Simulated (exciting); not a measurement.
## Electron–core-hole interaction in the Zr L₃ spectrum of ZrO2 (Cubic zirconia)

Aim: the Zr L₃ absorption edge of ZrO2 (Cubic zirconia) with the electron–hole interaction treated explicitly, and what each term of the kernel does.

Method: X-ray absorption, core-level Bethe-Salpeter equation, exchange and statically screened direct term, Tamm-Dancoff, all-electron LAPW+lo PBE, in exciting sodium.

The database entry behind the starting cell differs from later determinations by our own check (about 0.5 % short), so it need not match the best structure at ambient conditions.

## (1) Set-up

It takes space group Fm-3m (No. 225, cubic). The conventional cell has a = 5.070 Å, b = 5.070 Å, c = 5.070 Å, α = 90.00°, β = 90.00°, γ = 90.00°. Nearest to Zr lie 8 O at 2.20 Å. O has 4 Zr at 2.20 Å nearest. Farther neighbours and most contacts between anions are not listed.

Structure file:

```
Zr O
1.0
     0.00000    2.53500    2.53500
     2.53500    0.00000    2.53500
     2.53500    2.53500    0.00000
Zr O
1 2
Direct
  0.00000 0.00000 0.00000
  0.75000 0.75000 0.75000
  0.25000 0.25000 0.25000
```

Differences between curves are given as r.m.s. difference over r.m.s. height.

## (2) The self-consistent potential

The species files are the program's own, with muffin-tin radii set in the input.

input.xml

```
<input>
  <title>ZrO2</title>
  <structure speciespath="." autormt="false" epslat="1.0e-5">
    <crystal>
      <basevect>0.0000000000 4.7904557250 4.7904557250</basevect>
      <basevect>4.7904557250 0.0000000000 4.7904557250</basevect>
      <basevect>4.7904557250 4.7904557250 0.0000000000</basevect>
    </crystal>
    <species speciesfile="Zr.xml" rmt="2.240">
      <atom coord="0.0000000000 0.0000000000 0.0000000000"/>
    </species>
    <species speciesfile="O.xml" rmt="1.784">
      <atom coord="0.7500000000 0.7500000000 0.7500000000"/>
      <atom coord="0.2500000000 0.2500000000 0.2500000000"/>
    </species>
  </structure>
  <groundstate do="fromscratch" xctype="GGA_PBE" ngridk="5 5 5" rgkmax="7" gmaxvr="14" nempty="8" swidth="0.001" maxscl="100" epsengy="1e-5"/>
</input>
```

Launch:

```console
> OMP_NUM_THREADS=1 mpirun -n 4 exciting
```

Numbers of over 12 decimals in the logs are rounded to 6 here.

The log of the run:

```text
EXCITING SODIUM started
********************************************************************************
* Ground-state run starting from atomic densities                              *
********************************************************************************
+ Starting initialization                                                      +
[... lattice and species ...]
 Spin treatment                             :    spin-unpolarised
 Number of Bravais lattice symmetries       :      48
[...]
+ Self-consistent loop stopped                                                 +
 STATE.OUT is written
********************************************************************************
* Groundstate module stopped                                                   *
********************************************************************************
 Total time spent (seconds)                 :        18.12
- CAUTION! Warnings have been written in file WARNING.OUT !                    -
| EXCITING SODIUM stopped                                                      =
[key lines of the parts left out:]
Total energy                               :     -3749.95529246
Fermi energy                               :         0.35305571
```

Elapsed: 20 s, on 4 MPI ranks of Arm Neoverse V1, shared host.

The warnings file holds hints only, no warning.

The mesh shows a gap of 3.60 eV. Core levels (Dirac, from the valence top):

| atom | level | energy (eV) |
| --- | --- | --- |
| Zr | 2s1/2 | -2461.8 |
| Zr | 2p1/2 | -2252.9 |
| Zr | 2p3/2 | -2167.1 |
| Zr | 3s1/2 | -397.9 |
| Zr | 3p1/2 | -320.2 |
| Zr | 3p3/2 | -306.5 |
| Zr | 3d3/2 | -169.5 |
| Zr | 3d5/2 | -167.0 |
| O | 1s1/2 | -503.9 |

## (3) A richer basis for the empty states

Each species file gets more local orbitals, built from u and its energy derivative at 0.15 Ha and u at 0.9 Ha.

input.xml is that of step 2.

SPECIES.xml, added lines

```
<lo l="L">  <!-- L = 0, 1, 2 -->
  <wf matchingOrder="0" trialEnergy="0.1500" searchE="false"/>
  <wf matchingOrder="1" trialEnergy="0.1500" searchE="false"/>
  <wf matchingOrder="0" trialEnergy="0.9000" searchE="false"/>
</lo>
```

Launch:

```console
> OMP_NUM_THREADS=1 mpirun -n 4 exciting
```

The log of the run:

```text
EXCITING SODIUM started
********************************************************************************
* Ground-state run starting from atomic densities                              *
********************************************************************************
+ Starting initialization                                                      +
[... lattice and species ...]
 Spin treatment                             :    spin-unpolarised
 Number of Bravais lattice symmetries       :      48
[...]
+ Self-consistent loop stopped                                                 +
 STATE.OUT is written
********************************************************************************
* Groundstate module stopped                                                   *
********************************************************************************
 Total time spent (seconds)                 :        22.94
- CAUTION! Warnings have been written in file WARNING.OUT !                    -
| EXCITING SODIUM stopped                                                      =
[key lines of the parts left out:]
Total energy                               :     -3749.95649536
Fermi energy                               :         0.35370303
```

The job ended after 24 s (4 MPI ranks).

Against the first ground state the total energy moves by -11 meV an atom and the gap by 0.00 eV.

## (4) Screening, kernels and BSE for Zr atom 1

The absorber has 8 O at 2.20 Å (cubic, site symmetry m-3m).

Changes to input.xml since step 3:

```diff
@@ -16,3 +16,19 @@
   </structure>
-  <groundstate do="fromscratch" xctype="GGA_PBE" ngridk="5 5 5" rgkmax="7" gmaxvr="14" nempty="8" swidth="0.001" maxscl="100" epsengy="1e-5"/>
+  <groundstate do="skip" xctype="GGA_PBE" ngridk="5 5 5" rgkmax="7" gmaxvr="14" nempty="8" swidth="0.001" maxscl="100" epsengy="1e-5"/>
+  <xs xstype="BSE" ngridk="4 4 4" ngridq="4 4 4" vkloff="0.097 0.273 0.493" rgkmax="7" nempty="23" gqmax="3" lmaxapwwf="5" lmaxemat="3" broad="0.02903" tevout="true">
+    <energywindow intv="79.329 80.946" points="439"/>
+    <screening screentype="full" nempty="39"/>
+    <BSE xas="true" xasspecies="1" xasatom="1" xasedge="L3" bsetype="singlet" nstlxas="1 19"/>
+    <qpointset>
+      <qpoint>0 0 0</qpoint>
+    </qpointset>
+    <plan>
+      <doonly task="xsgeneigvec"/>
+      <doonly task="writepmatxs"/>
+      <doonly task="scrgeneigvec"/>
+      <doonly task="scrwritepmat"/>
+      <doonly task="screen"/>
+      <doonly task="scrcoulint"/>
+    </plan>
+  </xs>
 </input>
```

input.xml for the exchange start (cutoff and plan only)

```
  gqmax="2"
  <plan>
    <doonly task="exccoulint"/>
  </plan>
```

input.xml for the last start (plan only)

```
  <plan>
    <doonly task="bse"/>
  </plan>
```

Launch:

```console
> OMP_NUM_THREADS=1 mpirun -n 4 exciting
> OMP_NUM_THREADS=1 mpirun -n 4 exciting
> OMP_NUM_THREADS=4 exciting
```

The log of the run:

```text
| EXCITING SODIUM started for task xsgeneigvec ( 301)                          =
One-shot GS runs for BSE calculations
One-shot GS runs for k+qmt/2 grids
Info(xsgeneigvec): Generating eigenvectors for Q-point      1
Info(xsgeneigvec): Generation of eigenvectors finished
| EXCITING SODIUM started for task writepmatxs ( 320)                          =
Info(writepmatxs): Momentum matrix elements finished
| EXCITING SODIUM started for task scrgeneigvec ( 401)                         =
One-shot GS runs for BSE calculations
One-shot GS runs for k+qmt/2 grids
[...]
Info(setup_bse_block): Setting up RR part of hamiltonian
Info(setup_bse_block): Singlet spin state
Info(bse): Diagonalizing RR Hamiltonian (TDA)
Info(bse): Invoking Lapack routine ZHEEVR
      4864 eigen solutions found in the interval:
         i1=       1 i2=    4864
Info(bse): Writing excition energies and oscillator strengths to text file.
Info(makespectrum_dist): Making spectrum using formula for coupling with time reversed AR basis.
Info(makespectrum_dist): Using formalism for vanishing momentum transfer.
Info(writederived): Writing quantities derived from the macroscopic dielectric function.
Info(bselauncher): Spectrum finished for iqmt=  1
Info(bselauncher): All done for BSE type singlet
```

Run time: 5.7 min. Hardware: 4 MPI ranks.

Wall time by task: xsgeneigvec 3.9 s, writepmatxs 6.2 s, scrgeneigvec 2.8 s, scrwritepmat 2.3 s, screen 30 s, scrcoulint 1.9 min, exccoulint 2.1 min, bse 52 s.

The Zr L₃ spectrum of Zr atom 1 (energy from the Kohn–Sham onset, core level to the lowest empty state found on the meshes used, 2170.66 eV; the ground-state mesh sets it, and the shifted mesh has its lowest transition 0.13 eV above it; Im ε scaled to the maximum of the singlet run; cut below the end of the band set):

| E (eV) | Im ε |
| --- | --- |
| -9.0 | 0.02 |
| -8.5 | 0.03 |
| -8.0 | 0.03 |
| -7.5 | 0.04 |
| -7.0 | 0.05 |
| -6.5 | 0.06 |
| -6.0 | 0.08 |
| -5.5 | 0.12 |
| -5.0 | 0.17 |
| -4.5 | 0.28 |
| -4.0 | 0.50 |
| -3.5 | 0.77 |
| -3.0 | 0.69 |
| -2.5 | 0.53 |
| -2.0 | 0.58 |
| -1.5 | 0.85 |
| -1.0 | 0.98 |
| -0.5 | 0.68 |
| 0.0 | 0.46 |
| 0.5 | 0.36 |
| 1.0 | 0.24 |
| 1.5 | 0.16 |
| 2.0 | 0.12 |
| 2.5 | 0.11 |
| 3.0 | 0.10 |
| 3.5 | 0.09 |
| 4.0 | 0.08 |
| 4.5 | 0.06 |
| 5.0 | 0.05 |
| 5.5 | 0.05 |
| 6.0 | 0.05 |
| 6.5 | 0.05 |
| 7.0 | 0.05 |
| 7.5 | 0.05 |
| 8.0 | 0.05 |
| 8.5 | 0.05 |
| 9.0 | 0.05 |
| 9.5 | 0.05 |
| 10.0 | 0.04 |
| 10.5 | 0.04 |
| 11.0 | 0.04 |
| 11.5 | 0.04 |
| 12.0 | 0.04 |
| 12.5 | 0.04 |
| 13.0 | 0.05 |
| 13.5 | 0.06 |
| 14.0 | 0.07 |
| 14.5 | 0.08 |
| 15.0 | 0.09 |
| 15.5 | 0.09 |
| 16.0 | 0.09 |
| 16.5 | 0.08 |
| 17.0 | 0.07 |
| 17.5 | 0.06 |
| 18.0 | 0.05 |
| 18.5 | 0.05 |
| 19.0 | 0.05 |
| 19.5 | 0.05 |
| 20.0 | 0.05 |
| 20.5 | 0.05 |
| 21.0 | 0.05 |
| 21.5 | 0.05 |
| 22.0 | 0.06 |
| 22.5 | 0.06 |
| 23.0 | 0.06 |
| 23.5 | 0.06 |
| 24.0 | 0.06 |

Maxima (height): -3.4 eV (0.79), -1.1 eV (1.00) and 15.7 eV (0.10).

The Hamiltonian has 4864 rows. The lowest groups of eigenvalues and the brightest ones, on the scale above (the program counts from the shifted mesh's onset, 0.13 eV higher). Core spinors bring spin-forbidden partners, so dark means forbidden by spin or by symmetry, and the shifted mesh splits states that symmetry would keep together:

```csv
energy (eV),states within 10 meV,relative strength
-3.405,2,0.80
-3.389,4,0.89
-3.372,2,dark
-1.131,2,1.00
-1.118,6,0.97
-1.100,4,0.25
0.493,8,0.036
9.145,4,0.043
```

## (5) Independent particles

Changes to input.xml since step 4:

```diff
@@ -20,3 +20,3 @@
     <screening screentype="full" nempty="39"/>
-    <BSE xas="true" xasspecies="1" xasatom="1" xasedge="L3" bsetype="singlet" nstlxas="1 19"/>
+    <BSE xas="true" xasspecies="1" xasatom="1" xasedge="L3" bsetype="IP" nstlxas="1 19"/>
     <qpointset>
@@ -25,8 +25,3 @@
     <plan>
-      <doonly task="xsgeneigvec"/>
-      <doonly task="writepmatxs"/>
-      <doonly task="scrgeneigvec"/>
-      <doonly task="scrwritepmat"/>
-      <doonly task="screen"/>
-      <doonly task="scrcoulint"/>
+      <doonly task="bse"/>
     </plan>
```

Launch:

```console
> OMP_NUM_THREADS=4 exciting
```

The log of the run:

```text
| EXCITING SODIUM started for task bse ( 445)                                  =
Info(bselauncher): Init time:    0.620227
Info(bselauncher): Setting up and diagonalizing BSE Hamiltonian.
Info(bselauncher): Using momentum transfer vectors from list :   1 to  1
Info(bselauncher): Distributing qmt-points over   1 processes.
Info(bselauncher): BSE type: IP
Info(bselauncher): Momentum transfer list index: iqmt=  1
Info(bselauncher): Momentum transfer: vqmtl=   0.000   0.000   0.000
Info(bse): Inspecting occupations...
Info(setranges_modxs): Number of non-reduced k-points:       64
[...]
highest unoccupied state:  31
  Opening gap with a scissor of:      0.000/H      0.000/eV
Info(select_transitions): Number of participating transitions:    4864
Info(bse): Selecting transitions...
Info(bse):bsegap (eV):  2170.789668
Info(bse): IP requested, nothing much to do
Info(bse): Writing excition energies and oscillator strengths to text file.
Info(makespectrum_dist): Making spectrum using formula for coupling with time reversed AR basis.
Info(makespectrum_dist): Using formalism for vanishing momentum transfer.
Info(writederived): Writing quantities derived from the macroscopic dielectric function.
Info(bselauncher): Spectrum finished for iqmt=  1
Info(bselauncher): All done for BSE type IP
```

Run time: 1.5 s. Hardware: 4 threads.

Maxima (height): 0.9 eV (0.58), 4.1 eV (0.62) and 17.5 eV (0.14). Against the singlet run the r.m.s. difference is 105 %. Moving the earlier curve by +4.7 eV leaves 31 %. The highest maximum lies at 4.1 eV (0.62), against -1.1 eV (1.00).

## (6) Exchange alone

Changes to input.xml since step 5:

```diff
@@ -20,3 +20,3 @@
     <screening screentype="full" nempty="39"/>
-    <BSE xas="true" xasspecies="1" xasatom="1" xasedge="L3" bsetype="IP" nstlxas="1 19"/>
+    <BSE xas="true" xasspecies="1" xasatom="1" xasedge="L3" bsetype="RPA" nstlxas="1 19"/>
     <qpointset>
```

Launch:

```console
> OMP_NUM_THREADS=4 exciting
```

The log of the run:

```text
| EXCITING SODIUM started for task bse ( 445)                                  =
Info(bselauncher): Init time:    0.620681
Info(bselauncher): Setting up and diagonalizing BSE Hamiltonian.
Info(bselauncher): Using momentum transfer vectors from list :   1 to  1
Info(bselauncher): Distributing qmt-points over   1 processes.
Info(bselauncher): BSE type: RPA
Info(bselauncher): Momentum transfer list index: iqmt=  1
Info(bselauncher): Momentum transfer: vqmtl=   0.000   0.000   0.000
Info(bse): Inspecting occupations...
Info(setranges_modxs): Number of non-reduced k-points:       64
[...]
Info(setup_bse_block): Setting up RR part of hamiltonian
Info(setup_bse_block): Using RPA approximation
Info(bse): Diagonalizing RR Hamiltonian (TDA)
Info(bse): Invoking Lapack routine ZHEEVR
      4864 eigen solutions found in the interval:
         i1=       1 i2=    4864
Info(bse): Writing excition energies and oscillator strengths to text file.
Info(makespectrum_dist): Making spectrum using formula for coupling with time reversed AR basis.
Info(makespectrum_dist): Using formalism for vanishing momentum transfer.
Info(writederived): Writing quantities derived from the macroscopic dielectric function.
Info(bselauncher): Spectrum finished for iqmt=  1
Info(bselauncher): All done for BSE type RPA
```

Wall time 57 s (4 threads).

Maxima (height): 0.9 eV (0.58), 4.1 eV (0.62) and 17.5 eV (0.14). The spectrum is that of the independent-particle run within 1 %.

## (7) Another input

In this try the input is made faulty on purpose, to show what that does.

Changes to input.xml since step 6:

```diff
@@ -19,4 +19,4 @@
     <energywindow intv="79.329 80.946" points="439"/>
-    <screening screentype="full" nempty="39"/>
-    <BSE xas="true" xasspecies="1" xasatom="1" xasedge="L3" bsetype="RPA" nstlxas="1 19"/>
+    <screening screentype="full" nempty="3"/>
+    <BSE xas="true" xasspecies="1" xasatom="1" xasedge="L3" bsetype="singlet" nstlxas="1 19"/>
     <qpointset>
@@ -25,3 +25,6 @@
     <plan>
-      <doonly task="bse"/>
+      <doonly task="scrgeneigvec"/>
+      <doonly task="scrwritepmat"/>
+      <doonly task="screen"/>
+      <doonly task="scrcoulint"/>
     </plan>
```

input.xml for the last start (plan only)

```
  <plan>
    <doonly task="bse"/>
  </plan>
```

Launch:

```console
> OMP_NUM_THREADS=1 mpirun -n 4 exciting
> OMP_NUM_THREADS=4 exciting
```

The log of the run:

```text
| EXCITING SODIUM started for task scrgeneigvec ( 401)                         =
One-shot GS runs for BSE calculations
One-shot GS runs for k+qmt/2 grids
Info(xsgeneigvec): Generating eigenvectors for Q-point      1
Using screening GS parameters.
Info(xsgeneigvec): Generation of eigenvectors finished
| EXCITING SODIUM started for task scrwritepmat ( 420)                         =
Info(writepmatxs): Momentum matrix elements finished
Info(scrwritepmat): Momentum matrix elements for screening finished
| EXCITING SODIUM started for task screen ( 430)                               =
[...]
Info(setup_bse_block): Setting up RR part of hamiltonian
Info(setup_bse_block): Singlet spin state
Info(bse): Diagonalizing RR Hamiltonian (TDA)
Info(bse): Invoking Lapack routine ZHEEVR
      4864 eigen solutions found in the interval:
         i1=       1 i2=    4864
Info(bse): Writing excition energies and oscillator strengths to text file.
Info(makespectrum_dist): Making spectrum using formula for coupling with time reversed AR basis.
Info(makespectrum_dist): Using formalism for vanishing momentum transfer.
Info(writederived): Writing quantities derived from the macroscopic dielectric function.
Info(bselauncher): Spectrum finished for iqmt=  1
Info(bselauncher): All done for BSE type singlet
```

The job ended after 3.1 min (4 MPI ranks).

The input has a fault: far too few empty states in the screening. Against the singlet run the r.m.s. difference is 77 %. Moving the earlier curve by -1.9 eV leaves 12 %. The highest maximum lies at -2.9 eV (1.13), against -1.1 eV (1.00). The first bright state moves from -3.41 to -5.33 eV. Too few states underscreen, so the attraction is too strong.

```
E (eV)  first run  this run
 -10.0       0.02      0.03
  -9.0       0.02      0.05
  -8.0       0.03      0.08
  -7.0       0.05      0.17
  -6.0       0.08      0.49
  -5.0       0.17      0.76
  -4.0       0.50      0.56
  -3.0       0.69      1.12
  -2.0       0.58      0.50
  -1.0       0.98      0.19
   0.0       0.46      0.13
   1.0       0.24      0.08
   2.0       0.12      0.06
   3.0       0.10      0.05
   4.0       0.08      0.04
   5.0       0.05      0.04
   6.0       0.05      0.04
   7.0       0.05      0.04
   8.0       0.05      0.04
   9.0       0.05      0.04
  10.0       0.04      0.04
  11.0       0.04      0.04
  12.0       0.04      0.04
  13.0       0.05      0.05
  14.0       0.07      0.07
  15.0       0.09      0.08
  16.0       0.09      0.07
  17.0       0.07      0.05
  18.0       0.05      0.04
  19.0       0.05      0.04
  20.0       0.05      0.04
  21.0       0.05      0.04
  22.0       0.06      0.05
  23.0       0.06      0.05
  24.0       0.06      0.05
```

(Part 1 of 2 ends here.)

[Banner, clock and machine lines of the logs are left out without a mark of their own.]

[Logs are printed without paths, hosts, clocks, repeated set-up lines and the standing remarks that a program may print on its own settings, such as how far it seeks lower states.]

[Hosts, paths, dates, database ids (printed as entryN), source tags and the programs' standing remarks are cut or masked in the printed files.]
